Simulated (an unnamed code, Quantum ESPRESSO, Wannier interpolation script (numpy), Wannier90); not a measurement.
# Spin Hall response of HfN, part 2 of 2

Aim: the intrinsic spin Hall conductivity of HfN and its change with filling.

Quantum ESPRESSO and Wannier90; PBE, plane waves, spinors with spin–orbit coupling; Wannier interpolation.

So far. Step 2 (SCF on spinors): The run, held to time reversal, converged; its Fermi energy lies at 18.84 eV on this program's zero.

The database entry behind the starting cell differs from later determinations by our own check (about 0.3 % short), so it need not match the best structure at ambient conditions.

## Step 7: Check of the interpolation

Level of this step: PBE plane-wave DFT on spinors with spin-orbit coupling, PseudoDojo norm-conserving fully relativistic potentials; Wannier interpolation (Wannier90).

Before any sum the model is held against the path.

w.win reads:

```
(the same file with)
geninterp = true
```

The run is started by

```sh
OMP_NUM_THREADS=1 postw90.x w > geninterp.out
```

Output:

```text
[excerpt: banners, tables of k-points and intermediate centres left out]
                                    SYSTEM
                                    ------
                              Lattice Vectors (Ang)
                    a_1     0.000000   2.256000   2.256000
                    a_2     2.256000   0.000000   2.256000
                    a_3     2.256000   2.256000   0.000000
                   Unit Cell Volume:      22.96399  (Ang^3)
                        Reciprocal-Space Vectors (Ang^-1)
                    b_1    -1.392550   1.392550   1.392550
                    b_2     1.392550  -1.392550   1.392550
                    b_3     1.392550   1.392550  -1.392550
 *----------------------------------------------------------------------------*
 |   Site       Fractional Coordinate          Cartesian Coordinate (Ang)     |
 +----------------------------------------------------------------------------+
 | hf   1   0.00000   0.00000   0.00000   |    0.00000   0.00000   0.00000    |
 | n    1   0.50000   0.50000   0.50000   |    2.25600   2.25600   2.25600    |
 *----------------------------------------------------------------------------*
 *-------------------------------- POSTW90 -----------------------------------*
 |  Number of Wannier Functions               :                20             |
 |  Number of electrons per state             :                 1             |
 |  Scissor shift applied to conduction bands :             0.000             |
 |  Number of valence bands                   :       not defined             |
 |  Fermi energy (eV)                         :             0.000             |
 |  Output verbosity (1=low, 5=high)          :                 1             |
 |  Timing Level (1=low, 5=high)              :                 1             |
[... cut ...]
 |  Global interpolation k-points defined     :                 F             |
 *----------------------------------------------------------------------------*
 *----------------------------------------------------------------------------*
 *------------------------Generic Band Interpolation--------------------------*
 |  Compute Properties at given k-points      :                 T             |
 |  Calculate band gradients                  :                 F             |
 |  Write data into a single file             :                 T             |
 *----------------------------------------------------------------------------*
 *---------------------------------- K-MESH ----------------------------------*
 +----------------------------------------------------------------------------+
 |                    Distance to Nearest-Neighbour Shells                    |
 |                    ------------------------------------                    |
 |          Shell             Distance (Ang^-1)          Multiplicity         |
 |          -----             -----------------          ------------         |
 +----------------------------------------------------------------------------+
 | The b-vectors are chosen automatically                                     |
 | The following shells are used:                       1                     |
 +----------------------------------------------------------------------------+
 |                        Shell   # Nearest-Neighbours                        |
 |                        -----   --------------------                        |
 |                          1               8                                 |
 +----------------------------------------------------------------------------+
 | Completeness relation is fully satisfied [Eq. (B1), PRB 56, 12847 (1997)]  |
 +----------------------------------------------------------------------------+
 |                  b_k Vectors (Ang^-1) and Weights (Ang^2)                  |
 |                  ----------------------------------------                  |
 |            No.         b_k(x)      b_k(y)      b_k(z)        w_b           |
 |            ---        --------------------------------     --------        |
 +----------------------------------------------------------------------------+
 |                           b_k Directions (Ang^-1)                          |
 |                           -----------------------                          |
 |            No.           x           y           z                         |
 |            ---        --------------------------------                     |
 +----------------------------------------------------------------------------+
 Reading restart information from file w.chk :
 written on   at 21:02:05 ... done
 *---------------------------------------------------------------------------*
 |                      Generic Band Interpolation routines                  |
 *---------------------------------------------------------------------------*
 |                                All done.                                  |
 *---------------------------------------------------------------------------*
 *===========================================================================*
 *===========================================================================*
 All done: postw90 exiting
```

Wannier model against the run's bands. Electronic bands along the path, in eV, zero at the Fermi level; # counts the bands kept:

| point | #7 | #8 | #9 | #10 | #11 | #12 | #13 | #14 |
| --- | --- | --- | --- | --- | --- | --- | --- | --- |
| Γ | -0.45 | -0.45 | -0.45 | -0.45 | -0.14 | -0.14 | 1.82 | 1.82 |
| halfway | -2.40 | -2.40 | 2.99 | 2.99 | 3.28 | 3.28 | 3.66 | 3.66 |
| X | -3.49 | -3.49 | 4.15 | 4.15 | 5.10 | 5.10 | 5.65 | 5.65 |
| halfway | -2.46 | -2.46 | 4.90 | 4.90 | 4.96 | 4.96 | 5.48 | 5.48 |
| U | -0.87 | -0.87 | 4.18 | 4.18 | 4.72 | 4.72 | 6.43 | 6.43 |
| halfway | 1.27 | 1.27 | 1.59 | 1.59 | 5.20 | 5.20 | 6.32 | 6.32 |
| K | -0.87 | -0.87 | 4.18 | 4.18 | 4.72 | 4.72 | 6.43 | 6.43 |
| halfway | 0.89 | 0.89 | 1.16 | 1.16 | 3.23 | 3.23 | 3.75 | 3.75 |
| Γ | -0.45 | -0.45 | -0.45 | -0.45 | -0.14 | -0.14 | 1.82 | 1.82 |
| halfway | 0.80 | 0.80 | 1.43 | 1.43 | 1.58 | 1.58 | 5.44 | 5.44 |
| L | 3.26 | 3.26 | 3.58 | 3.58 | 3.82 | 3.82 | 8.82 | 8.82 |

The same for DFT:

| point | #7 | #8 | #9 | #10 | #11 | #12 | #13 | #14 |
| --- | --- | --- | --- | --- | --- | --- | --- | --- |
| Γ | -0.45 | -0.45 | -0.45 | -0.45 | -0.14 | -0.14 | 1.82 | 1.82 |
| X | -3.50 | -3.50 | 4.14 | 4.14 | 5.21 | 5.21 | 5.80 | 5.80 |
| U | -0.84 | -0.84 | 3.86 | 3.86 | 4.50 | 4.50 | 6.13 | 6.13 |
| K | -0.84 | -0.84 | 3.86 | 3.86 | 4.50 | 4.50 | 6.13 | 6.13 |
| Γ | -0.45 | -0.45 | -0.45 | -0.45 | -0.14 | -0.14 | 1.82 | 1.82 |
| L | 3.23 | 3.23 | 3.65 | 3.65 | 3.88 | 3.88 | 4.39 | 4.39 |

Read from the output:

```yaml
miss_along_the_path_near_the_fermi_energy_r_m_s: 0.0757 eV
miss_along_the_path_near_the_fermi_energy_largest: 0.5291 eV
```

## Step 8: Berry-phase sums

Now the model is summed over the zone. Several meshes show the convergence; the finer ones use the symmetry of the state to skip equivalent points.

A script takes Wannier90's subspace and gauge as they are, with no iterations of its own, and reads the exact spin matrices. Pairs of states closer than 0.02 eV are damped in the spin and orbital sums (the key broadening serves the optics alone). Meshes are rounded to multiples of the Wannier mesh, and the results are averaged over the point group, which imposes its zeros and equalities. 

berry.in reads:

```
seed = w
model = wannier90
reduce_mesh = true
fermi_energy = 18.83740
temperature = 300
threads = 2
electrons = 9
meshes = 40 40 40  80 80 80  120 120 120
outer_window = 1.12 42.12
frozen_window = 1.12 20.78
broadening = 0.1
```

The run is started by

```sh
python berry.py berry.in
```

Output:

```text
Wannier interpolation of Berry-phase quantities

 bands 32, functions 20, k-points 125 (5 5 5), neighbours 8
 states in the outer window: 22 to 30; frozen: 8 to 16
 subspace: Omega_I = 22.0193 A^2 [...]; least singular value of the projections 2.11e-01; [...]; share on the trial orbitals 0.9815
 total spread 25.5777 A^2
   n      centre (A)                     spread (A^2)
   1    0.0000    0.0000    0.0000     2.4646
   2    0.0000    0.0000    0.0000     2.4646
   3    0.0000    0.0000    0.0000     1.1173
   4    0.0000    0.0000    0.0000     1.1173
   5    0.0000    0.0000    0.0000     1.6060
   6    0.0000    0.0000    0.0000     1.6060
[...]
sums are averaged over 96 operations of the point group (48 with time reversal)
 Fermi level of the model for 9 electrons at 300 K: 18.8495 eV (+12 meV from the typed one)
 model ready after 4 s

 anomalous Hall conductivity at the Fermi level (S/cm)
   mesh            T = 0: yz          zx          xy    |  T: yz          zx          xy       seconds   points summed
   40   40   40          0.0         0.0         0.0  |         0.0         0.0         0.0      18.9     64000
   80   80   80          0.0         0.0         0.0  |         0.0         0.0         0.0       5.5     18125
  120  120  120          0.0         0.0         0.0  |         0.0         0.0         0.0      15.6     51625
 mesh 40 40 40: spin Hall z:xy x:yz y:zx    -161.4    -161.4    -161.4; orbital     449.4     449.4     449.4; Nernst   0.000   0.000   0.000
 mesh 80 80 80: spin Hall z:xy x:yz y:zx    -171.4    -171.4    -171.4; orbital     453.5     453.5     453.5; Nernst   0.000   0.000   0.000
 mesh 120 120 120: spin Hall z:xy x:yz y:zx    -165.8    -165.8    -165.8; orbital     450.8     450.8     450.8; Nernst   0.000   0.000   0.000
 largest part removed by the averaging on the shifted mesh 40 40 40 (noise of model and mesh): ahc 0, shc 13, ohc 4

 at the Fermi level, T = 300 K: states below 9.000, density of states 0.561 /eV a cell
[...]
plasma energies xx yy zz (eV):    9.414    9.414    9.414
[...]
spin Hall conductivity ((hbar/e) S/cm); rows current, columns field
   x         0.0        0.0        0.0
             0.0        0.0     -165.8
             0.0      165.8        0.0
   y         0.0        0.0      165.8
             0.0        0.0        0.0
          -165.8        0.0        0.0
   z         0.0     -165.8        0.0
           165.8        0.0        0.0
             0.0        0.0        0.0
 orbital (atom-centred) Hall conductivity ((hbar/e) S/cm); rows current, columns field
   x         0.0        0.0        0.0
             0.0        0.0      450.8
             0.0     -450.8        0.0
   y         0.0        0.0     -450.8
             0.0        0.0        0.0
           450.8        0.0        0.0
   z         0.0      450.8        0.0
          -450.8        0.0        0.0
             0.0        0.0        0.0
[...]
done after 44 s
```

Elapsed: 44 s, on 2 threads; peak memory 0.22 GiB; 87 s of CPU time.

The model misses the run's bands near the Fermi energy by more than 50 meV r.m.s. or 400 meV, so its sums are not taken as properties.

This step gave:

* least singular value of the projections: 0.2115
* miss along the path near the Fermi energy, r.m.s.: 0.0757 eV
* miss along the path near the Fermi energy, largest: 0.5291 eV

## Step 9: Spin Hall conductivity by postw90

postw90 gives one component by its own formula, as a check of size and sign.

w.win reads:

```
(the same file with)
berry = true
berry_task = shc
shc_method = qiao
berry_kmesh = 25 25 25
shc_alpha = 1
shc_beta = 2
shc_gamma = 3
kubo_adpt_smr = false
kubo_smr_fixed_en_width = 0.1
fermi_energy_min = 17.8374
fermi_energy_max = 19.8374
fermi_energy_step = 0.1
```

The run is started by

```sh
OMP_NUM_THREADS=1 mpirun -n 2 postw90.x w > shc.out
```

Output:

```text
[excerpt: banners, tables of k-points and intermediate centres left out]
                                    SYSTEM
                                    ------
                              Lattice Vectors (Ang)
                    a_1     0.000000   2.256000   2.256000
                    a_2     2.256000   0.000000   2.256000
                    a_3     2.256000   2.256000   0.000000
                   Unit Cell Volume:      22.96399  (Ang^3)
                        Reciprocal-Space Vectors (Ang^-1)
                    b_1    -1.392550   1.392550   1.392550
                    b_2     1.392550  -1.392550   1.392550
                    b_3     1.392550   1.392550  -1.392550
 *----------------------------------------------------------------------------*
 |   Site       Fractional Coordinate          Cartesian Coordinate (Ang)     |
 +----------------------------------------------------------------------------+
 | hf   1   0.00000   0.00000   0.00000   |    0.00000   0.00000   0.00000    |
 | n    1   0.50000   0.50000   0.50000   |    2.25600   2.25600   2.25600    |
 *----------------------------------------------------------------------------*
 *-------------------------------- POSTW90 -----------------------------------*
 |  Number of Wannier Functions               :                20             |
 |  Number of electrons per state             :                 1             |
 |  Scissor shift applied to conduction bands :             0.000             |
 |  Number of valence bands                   :       not defined             |
 |  Fermi energy     :      21 steps from   17.837 to   19.837 eV             |
 |  Output verbosity (1=low, 5=high)          :                 1             |
 |  Timing Level (1=low, 5=high)              :                 1             |
[... cut ...]
 +----------------------------------------------------------------------------+
 | Completeness relation is fully satisfied [Eq. (B1), PRB 56, 12847 (1997)]  |
 +----------------------------------------------------------------------------+
 |                  b_k Vectors (Ang^-1) and Weights (Ang^2)                  |
 |                  ----------------------------------------                  |
 |            No.         b_k(x)      b_k(y)      b_k(z)        w_b           |
 |            ---        --------------------------------     --------        |
 +----------------------------------------------------------------------------+
 |                           b_k Directions (Ang^-1)                          |
 |                           -----------------------                          |
 |            No.           x           y           z                         |
 |            ---        --------------------------------                     |
 +----------------------------------------------------------------------------+
 Reading restart information from file w.chk :
 written on   at 21:02:05 ... done
 Reading overlaps from w.mmn in get_AA_R
 Reading spin matrices from w.spn in get_SS_R : Created
 Reading spin matrices from w.spn in get_SHC_R : Created
 Reading overlaps from w.mmn in get_SHC_R
 Properties calculated in module  b e r r y
   * Spin Hall Conductivity
     Qiao's SHC (Phys.Rev.B 98.214402)
     Fermi energy scan
 Calculation started
   k-points       wall      diff
 Interpolation grid: 25 25 25
 Using fixed smearing
       fixed smearing width    0.100 eV
 Output data files related to Spin Hall conductivity:
   * w-shc-fermiscan.dat
 All done: postw90 exiting
```

T = 0 K, mesh [25, 25, 25]. The spin Hall conductivity, z:xy by shift of the Fermi energy, zero at the Fermi energy typed for the model:

| shift of the Fermi energy (eV) | spin Hall conductivity, z:xy ((hbar/e) S/cm) |
| --- | --- |
| -1.000 | -9 |
| -0.900 | -9.7 |
| -0.800 | -10.3 |
| -0.700 | -10.3 |
| -0.600 | -10.5 |
| -0.500 | -14.1 |
| -0.400 | -19.2 |
| -0.300 | -63.7 |
| -0.200 | -66.8 |
| -0.100 | -115 |
| 0.000 | -171 |
| 0.100 | -142 |
| 0.200 | -221 |
| 0.300 | -278 |
| 0.400 | -189 |
| 0.500 | -83.8 |
| 0.600 | -155 |
| 0.700 | -104 |
| 0.800 | -50.6 |
| 0.900 | -18 |
| 1.000 | -81.4 |

The scan is centred on the Fermi energy typed for the model. At zero temperature and on this coarse mesh it is a rough check.

## Step 10: Results

| Item | Value |
| --- | --- |
| Hall conductivities | none obtained |

**Reading.** No Hall value is taken from this chain: the model missed its limits, as told above.

[Logs and program files are shortened in this print: banners, set-up blocks, solver, clock and traceback lines can be left out without a mark of their own.]

[Logs are printed without paths, hosts, clocks, repeated set-up lines and the standing remarks that a program may print on its own settings, such as how far it seeks lower states.]

[Hosts, paths, dates, database ids (printed as entryN), source tags and the programs' standing remarks are cut or masked in the printed files.]

[Where a cell is said to come from a database of computed structures, the database is the Materials Project.]

[Lattice constants of own cells that a recipe calls measured were typed without a cited source.]

[This study's Quantum ESPRESSO runs used version 7.5.]
